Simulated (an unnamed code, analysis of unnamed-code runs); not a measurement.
## Si (Fd-3m): V_i (tetrahedral), q = +1

One charge state (+1) of a interstitial in Si (Fd-3m), run in a cell of 64 host atoms with 1 V put in.

Calculated with the unnamed code; plane-wave PAW DFT, PBE; relaxation and single points of a defect supercell at fixed charge in a uniform background.

## 1. Set-up

The cell holds 65 atoms: 64 Si and 1 V. Cell: a = 10.940 Å, b = 10.940 Å, c = 10.940 Å, α = 90.0°, β = 90.0°, γ = 90.0°. It derives from Si (space group Fd-3m). Nearest the centre at fractional (0.500, 0.500, 0.750): V65 at 0.00 Å, Si31 at 2.37 Å, Si46 at 2.37 Å, Si61 at 2.37 Å, Si16 at 2.37 Å, Si49 at 2.73 Å, Si27 at 2.73 Å, Si42 at 2.73 Å. The cell carries charge +1.

Screening for the image-charge correction: ε∞ = 12.98, ε0 = 12.98, from a response run on this crystal (DFPT, PBE) at that run's own cell.

The cell's shortest repeat is 10.9 Å.

## 2. Relaxing the atoms, PBE

Each atom starts 0.05 Å or so off its site in a random direction: a symmetric start keeps its symmetry, and would miss off-centre moves and Jahn–Teller distortions. Forces are taken at the zone centre alone. The cell holds 1 electron fewer than the neutral one, with a uniform background that keeps it neutral on the whole.

qp1_M0.relax_smeared/input.yaml reads:

```yaml
crystal:
  lattice:
    - [10.93964194, 0.0, 0.0]
    - [0.0, 10.93964194, 0.0]
    - [0.0, 0.0, 10.93964194]
  atoms:
    - { symbol: Si, position: [0.0, 0.0, 0.0] }
    - { symbol: Si, position: [0.0, 0.25, 0.25] }
    - { symbol: Si, position: [0.25, 0.0, 0.25] }
    - { symbol: Si, position: [0.25, 0.25, 0.0] }
    - { symbol: Si, position: [0.125, 0.125, 0.125] }
    - { symbol: Si, position: [0.125, 0.375, 0.375] }
    - { symbol: Si, position: [0.375, 0.125, 0.375] }
    - { symbol: Si, position: [0.375, 0.375, 0.125] }
    - { symbol: Si, position: [0.0, 0.0, 0.5] }
    - { symbol: Si, position: [0.0, 0.25, 0.75] }
    - { symbol: Si, position: [0.25, 0.0, 0.75] }
    - { symbol: Si, position: [0.25, 0.25, 0.5] }
    - { symbol: Si, position: [0.125, 0.125, 0.625] }
    - { symbol: Si, position: [0.125, 0.375, 0.875] }
    - { symbol: Si, position: [0.375, 0.125, 0.875] }
    - { symbol: Si, position: [0.375, 0.375, 0.625] }
    - { symbol: Si, position: [0.0, 0.5, 0.0] }
    - { symbol: Si, position: [0.0, 0.75, 0.25] }
    - { symbol: Si, position: [0.25, 0.5, 0.25] }
    - { symbol: Si, position: [0.25, 0.75, 0.0] }
    - { symbol: Si, position: [0.125, 0.625, 0.125] }
    - { symbol: Si, position: [0.125, 0.875, 0.375] }
    - { symbol: Si, position: [0.375, 0.625, 0.375] }
    - { symbol: Si, position: [0.375, 0.875, 0.125] }
    - { symbol: Si, position: [0.0, 0.5, 0.5] }
    - { symbol: Si, position: [0.0, 0.75, 0.75] }
    - { symbol: Si, position: [0.25, 0.5, 0.75] }
    - { symbol: Si, position: [0.25, 0.75, 0.5] }
    - { symbol: Si, position: [0.125, 0.625, 0.625] }
    - { symbol: Si, position: [0.125, 0.875, 0.875] }
    - { symbol: Si, position: [0.375, 0.625, 0.875] }
    - { symbol: Si, position: [0.375, 0.875, 0.625] }
    - { symbol: Si, position: [0.5, 0.0, 0.0] }
    - { symbol: Si, position: [0.5, 0.25, 0.25] }
    - { symbol: Si, position: [0.75, 0.0, 0.25] }
    - { symbol: Si, position: [0.75, 0.25, 0.0] }
    - { symbol: Si, position: [0.625, 0.125, 0.125] }
    - { symbol: Si, position: [0.625, 0.375, 0.375] }
    - { symbol: Si, position: [0.875, 0.125, 0.375] }
    - { symbol: Si, position: [0.875, 0.375, 0.125] }
    - { symbol: Si, position: [0.5, 0.0, 0.5] }
    - { symbol: Si, position: [0.5, 0.25, 0.75] }
    - { symbol: Si, position: [0.75, 0.0, 0.75] }
    - { symbol: Si, position: [0.75, 0.25, 0.5] }
    - { symbol: Si, position: [0.625, 0.125, 0.625] }
    - { symbol: Si, position: [0.625, 0.375, 0.875] }
    - { symbol: Si, position: [0.875, 0.125, 0.875] }
    - { symbol: Si, position: [0.875, 0.375, 0.625] }
    - { symbol: Si, position: [0.5, 0.5, 0.0] }
    - { symbol: Si, position: [0.5, 0.75, 0.25] }
    - { symbol: Si, position: [0.75, 0.5, 0.25] }
    - { symbol: Si, position: [0.75, 0.75, 0.0] }
    - { symbol: Si, position: [0.625, 0.625, 0.125] }
    - { symbol: Si, position: [0.625, 0.875, 0.375] }
    - { symbol: Si, position: [0.875, 0.625, 0.375] }
    - { symbol: Si, position: [0.875, 0.875, 0.125] }
    - { symbol: Si, position: [0.5, 0.5, 0.5] }
    - { symbol: Si, position: [0.5, 0.75, 0.75] }
    - { symbol: Si, position: [0.75, 0.5, 0.75] }
    - { symbol: Si, position: [0.75, 0.75, 0.5] }
    - { symbol: Si, position: [0.625, 0.625, 0.625] }
    - { symbol: Si, position: [0.625, 0.875, 0.875] }
    - { symbol: Si, position: [0.875, 0.625, 0.875] }
    - { symbol: Si, position: [0.875, 0.875, 0.625] }
    - { symbol: V, position: [0.5, 0.5, 0.750332] }
  host:
    repeats: [2, 2, 2]
    atoms:
      - { symbol: Si, position: [0.0, 0.0, 0.0] }
      - { symbol: Si, position: [0.0, 0.5, 0.5] }
      # ... 6 more atoms of the perfect host
total_charge: 1
basis:
  ecutwfc: 420
  xc_grid: 2
hamiltonian:
  xc: pbe
kpoints:
  mp_grid: { grid: [1, 1, 1] }
magnetization:
  spin_polarized: true
  initial_magnetization: 0
  spin_locking: { lock_magnetization: hard }
scf:
  occupations: { method: fermi_dirac, width: 0.01 }
  max_iter: 100
output:
  forces: true
  charged_corrections:
    epsilon: 12.98
    static_epsilon: 12.98
    defect_position: [0.5, 0.5, 0.750332]
relax:
  f_tol: 0.01
  max_steps: 80
  random_displacement: { amplitude: 0.05, seed: 1979 }
checkpoint:
  write: "../qp1_M0.relax_smeared.run"
  compress: false
  write_wavefunctions: true
  write_every: 100000
```

On the command line:

```sh
dft run input.yaml --threads 4 --pin off --max-ram 8478MiB --backend cpu --events-out ev --progress --plain --runs-dir out
```

Numbers of over 12 decimals in the logs are rounded to 6 here.

What it wrote:

```text
[... repeated set-up lines and file paths are left out, and long positions are rounded to six places ...]
Engine: dft, aarch64-unknown-linux-gnu
Pseudopotentials: kind: paw
Pseudopotential: Si, paw, valence charge 4, recommended cutoff 420 eV (normal), Si.paw
Pseudopotential: V, paw, valence charge 13, recommended cutoff 420 eV (normal), V.paw
Functional definition: PBE
  parameter kappa = 0.804
  parameter beta = 0.066725
  exchange = pbe_x(kappa = kappa, mu = beta*pi^2/3)
  correlation = pbe_c(beta = beta)
Crystal: 65 atoms, lattice volume = 1309.210 Å³
Basis set: ecut = 420 eV, 25677 PW (Γ), exchange–correlation on 150×150×150 points (8 copies of the dense FFT grid, shifted against one another)
Bands: 199, of which v1, the nominal top of the filled ones, is band 134 counted from 1 (133 counted from 0)
Symmetry: 1 space group operations
k-points: 1
Non-local potential: Si, projectors of the file, l = 0: 2, l = 1: 2, l = 2: 2
Non-local potential: V, projectors of the file, l = 0: 3, l = 1: 2, l = 2: 3, l = 3: 1
PAW form: soft (Blöchl's): semilocal exchange-correlation on the pseudo side does not see the compensation charge
PAW one-centre angular grid: Si, 110 points (default); XC on 64 Gauss nodes
PAW one-centre angular grid: V, 590 points (default); XC on 64 Gauss nodes
Initial density: superposition of atomic densities (chi_scale 0.1, normalization cell, long waves kept (reshape's long-wave potential 0.09 eV rms))
Initial wavefunctions: pseudopotential atomic-orbital guess
Functional: x = pbe(κ = 0.804, μ = 0.219515), c = pbe(β = 0.066725)
SCF iter   1: F=—  HF=-43620.423345 eV  |F-HF|=—  |Δ(HF+E_count)|=         —  Δρ=5.03e-2 (↑5.03e-2 ↓5.03e-2)  dr2=3.04e2  dr2_m=0.00e0  M=0.000 μB ∫|m|=0.000 μB  β_m=0.30  ethr=3.10e-3  ⟨swp⟩=6.0  Hψ=889  notcnv=0  defer=28
preconditioner: auto → Resta (q_TF=auto, 2.094 Å⁻¹)  ε∞=5.4  [insulator: Δε(μ)=0.555 eV  Ē_g=7.888 eV  σ=0.010 eV  W_gap=1.00  n_scr=202 (ndim 8)  ℏωp=16.5 eV  f_vac=0.000  D(μ)=0.00/eV (n_scr^D=0)  ε∞_Penn≈5.4]
spin=Collinear: Resta preconditioning applied to the charge; magnetization (m = ρ↑ − ρ↓) channel mixes plain (no charge-response kernel on spin).
SCF iter   2: F=—  HF=-43628.653138 eV  |F-HF|=—  |Δ(HF+E_count)|=    8.23e0  Δρ=3.96e-2 (↑3.96e-2 ↓3.96e-2)  dr2=1.51e2  dr2_m=0.00e0  M=0.000 μB ∫|m|=0.000 μB  β_m=0.25  ethr=3.10e-3  ⟨swp⟩=3.0  Hψ=504  notcnv=0  defer=61
SCF iter   3: F=—  HF=-43610.169415 eV  |F-HF|=—  |Δ(HF+E_count)|=    1.85e1  Δρ=2.81e-2 (↑2.81e-2 ↓2.81e-2)  dr2=6.05e1  dr2_m=0.00e0  M=0.000 μB ∫|m|=0.000 μB  β_m=0.11  ethr=3.10e-3  ⟨swp⟩=3.0  Hψ=393  notcnv=0  defer=51
SCF iter   4: F=—  HF=-43607.391551 eV  |F-HF|=—  |Δ(HF+E_count)|=    2.78e0  Δρ=2.38e-2 (↑2.38e-2 ↓2.38e-2)  dr2=6.01e1  dr2_m=0.00e0  M=0.000 μB ∫|m|=0.000 μB  β_m=0.18  ethr=3.10e-3  ⟨swp⟩=5.0  Hψ=628  notcnv=0  defer=56
SCF iter   5: F=—  HF=-43605.766577 eV  |F-HF|=—  |Δ(HF+E_count)|=    1.62e0  Δρ=2.37e-2 (↑2.37e-2 ↓2.37e-2)  dr2=5.90e1  dr2_m=0.00e0  M=0.000 μB ∫|m|=0.000 μB  β_m=0.29  ethr=3.10e-3  ⟨swp⟩=2.0  Hψ=151  notcnv=0  defer=56
SCF iter   6: F=—  HF=-43606.419555 eV  |F-HF|=—  |Δ(HF+E_count)|=   6.53e-1  Δρ=4.08e-2 (↑4.08e-2 ↓4.08e-2)  dr2=1.68e2  dr2_m=0.00e0  M=0.000 μB ∫|m|=0.000 μB  β_m=0.20  ethr=3.10e-3  ⟨swp⟩=2.0  Hψ=285  notcnv=0  defer=56  recentre
SCF iter   7: F=—  HF=-43602.301051 eV  |F-HF|=—  |Δ(HF+E_count)|=    4.12e0  Δρ=7.38e-3 (↑7.38e-3 ↓7.38e-3)  dr2=6.31e0  dr2_m=0.00e0  M=0.000 μB ∫|m|=0.000 μB  β_m=0.32  ethr=3.10e-3  ⟨swp⟩=4.0  Hψ=382  notcnv=0  defer=55
SCF iter   8: F=—  HF=-43602.279871 eV  |F-HF|=—  |Δ(HF+E_count)|=   2.12e-2  Δρ=7.00e-3 (↑7.00e-3 ↓7.00e-3)  dr2=4.78e0  dr2_m=0.00e0  M=0.000 μB ∫|m|=0.000 μB  β_m=0.46  ethr=2.36e-3  ⟨swp⟩=1.0  Hψ=229  notcnv=0  defer=55
SCF iter   9: F=—  HF=-43603.108937 eV  |F-HF|=—  |Δ(HF+E_count)|=   8.29e-1  Δρ=1.26e-2 (↑1.26e-2 ↓1.26e-2)  dr2=1.74e1  dr2_m=0.00e0  M=0.000 μB ∫|m|=0.000 μB  β_m=0.55  ethr=1.78e-3  ⟨swp⟩=3.0  Hψ=193  notcnv=0  defer=55  recentre
SCF iter  10: F=—  HF=-43602.188768 eV  |F-HF|=—  |Δ(HF+E_count)|=   9.20e-1  Δρ=4.30e-3 (↑4.30e-3 ↓4.30e-3)  dr2=1.35e0  dr2_m=0.00e0  M=0.000 μB ∫|m|=0.000 μB  β_m=0.42  ethr=1.78e-3  ⟨swp⟩=3.0  Hψ=232  notcnv=0  defer=55
SCF iter  11: F=—  HF=-43602.178293 eV  |F-HF|=—  |Δ(HF+E_count)|=   1.05e-2  Δρ=4.01e-3 (↑4.01e-3 ↓4.01e-3)  dr2=1.41e0  dr2_m=0.00e0  M=0.000 μB ∫|m|=0.000 μB  β_m=0.38  ethr=5.06e-4  ⟨swp⟩=2.0  Hψ=231  notcnv=0  defer=55
SCF iter  12: F=—  HF=-43602.094845 eV  |F-HF|=—  |Δ(HF+E_count)|=   8.34e-2  Δρ=3.80e-4 (↑3.80e-4 ↓3.80e-4)  dr2=7.54e-3  dr2_m=0.00e0  M=0.000 μB ∫|m|=0.000 μB  β_m=0.61  ethr=5.06e-4  ⟨swp⟩=3.0  Hψ=287  notcnv=0  defer=55
SCF iter  13: F=—  HF=-43602.095001 eV  |F-HF|=—  |Δ(HF+E_count)|=   1.55e-4  Δρ=3.35e-4 (↑3.35e-4 ↓3.35e-4)  dr2=6.00e-3  dr2_m=0.00e0  M=0.000 μB ∫|m|=0.000 μB  β_m=0.75  ethr=2.81e-6  ⟨swp⟩=3.0  Hψ=296  notcnv=0  defer=55
SCF iter  14: F=—  HF=-43602.094598 eV  |F-HF|=—  |Δ(HF+E_count)|=   4.03e-4  Δρ=1.32e-4 (↑1.32e-4 ↓1.32e-4)  dr2=8.06e-4  dr2_m=0.00e0  M=0.000 μB ∫|m|=0.000 μB  β_m=0.67  ethr=2.24e-6  ⟨swp⟩=2.0  Hψ=287  notcnv=0  defer=55
SCF iter  15: F=—  HF=-43602.093895 eV  |F-HF|=—  |Δ(HF+E_count)|=   7.03e-4  Δρ=5.95e-5 (↑5.95e-5 ↓5.95e-5)  dr2=2.46e-4  dr2_m=0.00e0  M=0.000 μB ∫|m|=0.000 μB  β_m=0.72  ethr=3.01e-7  ⟨swp⟩=1.0  Hψ=199  notcnv=0  defer=55
SCF iter  16: F=—  HF=-43602.093882 eV  |F-HF|=—  |Δ(HF+E_count)|=   1.32e-5  Δρ=2.10e-5 (↑2.10e-5 ↓2.10e-5)  dr2=5.00e-5  dr2_m=0.00e0  M=0.000 μB ∫|m|=0.000 μB  β_m=0.86  ethr=9.17e-8  ⟨swp⟩=2.0  Hψ=279  notcnv=0  defer=55
SCF iter  17: F=—  HF=-43602.093882 eV  |F-HF|=—  |Δ(HF+E_count)|=   2.50e-7  Δρ=1.18e-5 (↑1.18e-5 ↓1.18e-5)  dr2=2.14e-5  dr2_m=0.00e0  M=0.000 μB ∫|m|=0.000 μB  β_m=0.74  ethr=1.86e-8  ⟨swp⟩=2.0  Hψ=217  notcnv=0  defer=55
SCF iter  18: F=—  HF=-43602.093882 eV  |F-HF|=—  |Δ(HF+E_count)|=   6.05e-7  Δρ=7.45e-6 (↑7.45e-6 ↓7.45e-6)  dr2=8.24e-6  dr2_m=0.00e0  M=0.000 μB ∫|m|=0.000 μB  β_m=0.69  ethr=7.98e-9  ⟨swp⟩=1.0  Hψ=144  notcnv=0  defer=55
SCF iter  19: F=-43602.093881 eV  HF=-43602.093881 eV  |F-HF|=3.64e-7  |Δ(HF+E_count)|=   2.72e-7  Δρ=1.75e-6 (↑1.75e-6 ↓1.75e-6)  dr2=4.35e-7  dr2_m=0.00e0  M=0.000 μB ∫|m|=0.000 μB  ethr=9.33e-10  ⟨swp⟩=2.0  Hψ=460  notcnv=0
SCF 1 converged in 19 iterations: F = -43602.093881 eV  dr2 = 4.35e-7
  greatest PAW one-centre occupation: 0.999 electrons in one spin orbital (limit 2), on the V atom at site 64 (counted from 0), in its partial waves of l = 0
[...]
relax step   5: F+E_penalty+E_count = -43603.26404301 eV  Δ(F+E_penalty+E_count) = +1.043e-1 eV  max|allowed force component| = 5.349e-1 eV/Å  Δτ_max = 0.1000 Å  (8 SCF iters, dr2 threshold 1.80e-6 eV, rejected (line search))
relax step   6: F+E_penalty+E_count = -43603.38504271 eV  Δ(F+E_penalty+E_count) = -1.666e-2 eV  max|allowed force component| = 3.915e-2 eV/Å  Δτ_max = 0.0247 Å  (10 SCF iters, accepted)
relax step   7: F+E_penalty+E_count = -43603.38672265 eV  Δ(F+E_penalty+E_count) = -1.680e-3 eV  max|allowed force component| = 3.944e-2 eV/Å  Δτ_max = 0.0078 Å  (8 SCF iters, dr2 threshold 1.05e-7 eV, accepted)
relax step   8: F+E_penalty+E_count = -43603.38825748 eV  Δ(F+E_penalty+E_count) = -1.535e-3 eV  max|allowed force component| = 3.955e-2 eV/Å  Δτ_max = 0.0106 Å  (8 SCF iters, dr2 threshold 1.06e-7 eV, accepted)
relax step   9: F+E_penalty+E_count = -43603.38930759 eV  Δ(F+E_penalty+E_count) = -1.050e-3 eV  max|allowed force component| = 2.142e-2 eV/Å  Δτ_max = 0.0141 Å  (7 SCF iters, dr2 threshold 1.56e-6 eV, accepted)
relax step  10: F+E_penalty+E_count = -43603.38978595 eV  Δ(F+E_penalty+E_count) = -4.784e-4 eV  max|allowed force component| = 1.107e-2 eV/Å  Δτ_max = 0.0038 Å  (7 SCF iters, dr2 threshold 1.35e-7 eV, accepted)
SCF iter   1: F=—  HF=-43603.390558 eV  |F-HF|=—  |Δ(HF+E_count)|=         —  Δρ=6.58e-5 (↑6.58e-5 ↓6.58e-5)  dr2=2.25e-4  dr2_m=0.00e0  M=0.000 μB ∫|m|=0.000 μB  β_m=0.30  ethr=7.05e-7  ⟨swp⟩=4.0  Hψ=463  notcnv=0  defer=55
SCF iter   2: F=—  HF=-43603.390583 eV  |F-HF|=—  |Δ(HF+E_count)|=   2.57e-5  Δρ=4.59e-5 (↑4.59e-5 ↓4.59e-5)  dr2=9.95e-5  dr2_m=0.00e0  M=0.000 μB ∫|m|=0.000 μB  β_m=0.60  ethr=8.41e-8  ⟨swp⟩=1.0  Hψ=229  notcnv=0  defer=55
SCF iter   3: F=—  HF=-43603.389905 eV  |F-HF|=—  |Δ(HF+E_count)|=   6.79e-4  Δρ=4.95e-5 (↑4.95e-5 ↓4.95e-5)  dr2=2.76e-4  dr2_m=0.00e0  M=0.000 μB ∫|m|=0.000 μB  β_m=0.41  ethr=3.71e-8  ⟨swp⟩=2.0  Hψ=278  notcnv=0  defer=55  recentre
SCF iter   4: F=—  HF=-43603.389893 eV  |F-HF|=—  |Δ(HF+E_count)|=   1.19e-5  Δρ=1.09e-5 (↑1.09e-5 ↓1.09e-5)  dr2=9.52e-6  dr2_m=0.00e0  M=0.000 μB ∫|m|=0.000 μB  β_m=0.50  ethr=3.71e-8  ⟨swp⟩=2.0  Hψ=278  notcnv=0  defer=55
SCF iter   5: F=—  HF=-43603.389892 eV  |F-HF|=—  |Δ(HF+E_count)|=   3.64e-7  Δρ=1.78e-6 (↑1.78e-6 ↓1.78e-6)  dr2=2.10e-7  dr2_m=0.00e0  M=0.000 μB ∫|m|=0.000 μB  β_m=0.59  ethr=3.55e-9  ⟨swp⟩=2.0  Hψ=176  notcnv=0  defer=55
SCF iter   6: F=-43603.389892 eV  HF=-43603.389892 eV  |F-HF|=5.17e-9  |Δ(HF+E_count)|=   3.01e-8  Δρ=6.73e-7 (↑6.73e-7 ↓6.73e-7)  dr2=3.09e-8  dr2_m=0.00e0  M=0.000 μB ∫|m|=0.000 μB  ethr=3.73e-11  ⟨swp⟩=4.0  Hψ=507  notcnv=0
SCF 11 converged in 6 iterations: F = -43603.389892 eV  dr2 = 3.09e-8
relax step  11: F+E_penalty+E_count = -43603.38989243 eV  Δ(F+E_penalty+E_count) = -1.065e-4 eV  max|allowed force component| = 6.853e-3 eV/Å  Δτ_max = 0.0025 Å  (6 SCF iters, accepted)
NSCF: frozen V_eff on 1 k-points
the band table was solved once a step of the walk had ended and its energy, with any forces and stress, was formed, with the checks that follow a solve (1096 applications of the Hamiltonian). They found nothing against the state; [...]
SCF converged after 6 iterations
Stability checked in part: among states of this total moment the steps that led to this state did not find it unstable. No probe was made; neither looks for a lower state of another moment (fixed_total_moment; see scf.lower_state_search)
Magnetization: 0.0000 μB (134.0000 up, 134.0000 down)
Absolute magnetization: 0.0000 μB (∫|ρ↑−ρ↓|)
Spin contamination: 0.0000 ħ² per cell (⟨S²⟩ above its minimum at these occupations)
Per-site moments (μB) at R_I (Å): [(0.0, 0.975146), (0.0, 0.975038), (0.0, 0.975697), [... 62 left out ...]
Free energy (F): -43603.389892 eV
Harris-Foulkes:  -43603.389892 eV  (|F-HF|=5.17e-9)
Internal energy: -43603.389814 eV  (E = F + TS)
E sigma→0 (E₀):  -43603.389853 eV
Entropy (-TS):   -0.000078 eV (-0.001 meV/atom)
Fermi energy:    6.438606 (↑ 6.438606, ↓ 6.438606) eV
--- Per-component energies (eV) ---
  E_band       = 27.181966
  E_kinetic    = 2911.202669
  E_local      = -4326.714309  (includes V_loc(G=0)·N_el)
  E_nonlocal   = 1604.121831
  E_hartree    = 1668.654667
  E_xc         = -3647.094167
  E_vxc        = -3137.722596  (∫ρ·V_xc dr)
  E_paw        = -33933.895800  (= ΣΔE_a)
  E_vpaw       = -361.023444  (= ΣTr[D̂ρ^β])
  E_aug_tail   = 0.000662  (compensation charges beyond the density's cutoff)
  E_ewald      = -7879.665367
  E_smearing   = -0.000078  (= −TS)
  E_closure    = -0.000000  (closes the sum)
  E_deformation_potential = 12.584537  (in the stress; not in F)
  Σ components = -43603.389892   (vs F -43603.389892, Δ=0.00e0)
--- Forces (eV/Å), atoms counted from 1 ---
  atom   1  Si     0.00130065    -0.00267707    -0.00010075
  atom   2  Si     0.00084548     0.00044572     0.00179834
  [... 13 atoms left out ...]
  atom  16  Si    -0.00004322     0.00202760    -0.00460507
  [... 10 atoms left out ...]
  atom  27  Si    -0.00051197     0.00003834     0.00449983
  [... 3 atoms left out ...]
  atom  31  Si    -0.00156658     0.00217518    -0.00685271
  [... 10 atoms left out ...]
  atom  42  Si     0.00096500    -0.00022240     0.00396795
  [... 3 atoms left out ...]
  atom  46  Si     0.00245840     0.00063483    -0.00510637
  [... 2 atoms left out ...]
  atom  49  Si     0.00034812    -0.00003381    -0.00209879
  [... 8 atoms left out ...]
  atom  58  Si    -0.00034585     0.00101321     0.00551016
  atom  59  Si    -0.00218945    -0.00190949     0.00371839
  [... 1 atom left out ...]
  atom  61  Si    -0.00232134    -0.00278966    -0.00188084
  [... 3 atoms left out ...]
  atom  65  V     -0.00078989     0.00368001    -0.00089556
  max |Σ_I F_I| component: 5.70e-6 eV/Å
--- Charged-cell corrections in eV (Makov–Payne, q = +1.000 e, ε = 12.980) ---
  F (periodic)     = -43603.389892  (uncorrected; the corrections below are reported, never added to it)
  E_corr1          = +0.143863  (monopole, q²α_M/2εL)
  F Makov-Payne    = -43603.246030  (F + E_corr1; no measured alignment; for a localised charge, not one spread in a band: unchecked)
  no potential alignment in this run, which stands beside a crystal: run the host's input off dft write-host-input, and read the two finished runs by dft place-levels (neither reads a slab, a wire or a sheet, whose cell leaves a vacuum)
--- Band table (eV) ---
  k-point 0 ↑: bands = ["-57.5658", "-31.5600", "-31.4448", "-31.4428", [... 191 left out ...] "10.9295", "10.9299", "10.9557", "10.9574"]
  k-point 0 ↓: bands = ["-57.5658", "-31.5600", "-31.4448", "-31.4428", [... 191 left out ...] "10.9295", "10.9299", "10.9557", "10.9574"]
--- Relaxed structure (11 steps of the walk, 9 accepted, 0 SCFs on fresh bases) ---
  F+E_penalty+E_count = -43603.38989243 eV   max|allowed force component| = 6.853e-3 eV/Å
  atoms:
    - { symbol: Si, position: [0.001869, -0.001958, 0.001161] }
    - { symbol: Si, position: [0.001863, 0.249319, 0.252377] }
    [... 13 atoms left out ...]
    - { symbol: Si, position: [0.370692, 0.378027, 0.621304] }
    [... 10 atoms left out ...]
    - { symbol: Si, position: [0.243509, 0.499732, 0.750587] }
    [... 3 atoms left out ...]
    - { symbol: Si, position: [0.370863, 0.629022, 0.872421] }
    [... 10 atoms left out ...]
    - { symbol: Si, position: [0.501997, 0.251260, 0.752519] }
    [... 3 atoms left out ...]
    - { symbol: Si, position: [0.631043, 0.368780, 0.881810] }
    [... 2 atoms left out ...]
    - { symbol: Si, position: [0.502025, 0.497852, -0.000627] }
    [... 8 atoms left out ...]
    - { symbol: Si, position: [0.500183, 0.756383, 0.750560] }
    - { symbol: Si, position: [0.748593, 0.497895, 0.752522] }
    [... 1 atom left out ...]
    - { symbol: Si, position: [0.621881, 0.629256, 0.621257] }
    [... 3 atoms left out ...]
    - { symbol: V, position: [0.501874, 0.498025, 0.752329] }
```

Run time: 94 s. Hardware: 4 threads of Arm Neoverse V2, shared host; peak memory 1.7 GiB; 5.2 min of CPU time.

Relaxation path:

| step | energy less that of the first step (eV) | largest force component (eV/Å) |
| --- | --- | --- |
| 1 | 0.0000 | 1.2957 |
| 2 | -1.1384 | 0.3665 |
| 3 | -0.9965 | 1.2138 |
| 4 | -1.2745 | 0.1499 |
| 5 | -1.1702 | 0.5349 |
| 6 | -1.2912 | 0.0392 |
| 7 | -1.2928 | 0.0394 |
| 8 | -1.2944 | 0.0396 |
| 9 | -1.2954 | 0.0214 |
| 10 | -1.2959 | 0.0111 |
| 11 | -1.2960 | 0.0069 |

Relaxation steps 3, 5 were tried and not accepted.

The atoms that moved most (Å, from the sites as typed, ahead of the random displacement, the mean shift of all atoms taken out):

| atom | dx | dy | dz | length |
| --- | --- | --- | --- | --- |
| Si36 | 0.072 | -0.071 | 0.069 | 0.123 |
| Si46 | 0.064 | -0.065 | 0.067 | 0.113 |
| Si61 | -0.036 | 0.050 | -0.049 | 0.078 |
| Si16 | -0.049 | 0.036 | -0.048 | 0.078 |
| Si31 | -0.047 | 0.047 | -0.036 | 0.076 |
| Si27 | -0.073 | 0.000 | -0.001 | 0.073 |
| Si58 | 0.000 | 0.073 | -0.002 | 0.073 |
| Si57 | -0.001 | 0.001 | -0.072 | 0.072 |

The largest force component ends at 0.0069 eV/Å, within the tolerance of 0.01 eV/Å. The energy fell by 1.30 eV, counted from the randomly displaced start.

Neighbours of V65 at the end:

| atom | distance (Å) |
| --- | --- |
| Si31 | 2.415 |
| Si16 | 2.416 |
| Si61 | 2.417 |
| Si46 | 2.450 |
| Si59 | 2.699 |
| Si42 | 2.700 |
| Si49 | 2.703 |
| Si57 | 2.825 |
| Si58 | 2.826 |
| Si27 | 2.827 |

(Part 1 of 2 ends here.)

[Logs are printed without paths, hosts, clocks, repeated set-up lines and the standing remarks that a program may print on its own settings, such as how far it seeks lower states.]

[Hosts, paths, dates, database ids (printed as entryN), source tags and the programs' standing remarks are cut or masked in the printed files.]

[A defect's name tells the site on which it was built; relaxed atoms can leave that site.]

[For some hosts the program warned that the k-mesh of the response run may be too coarse for force constants and the static dielectric constant; such warnings are not shown here.]
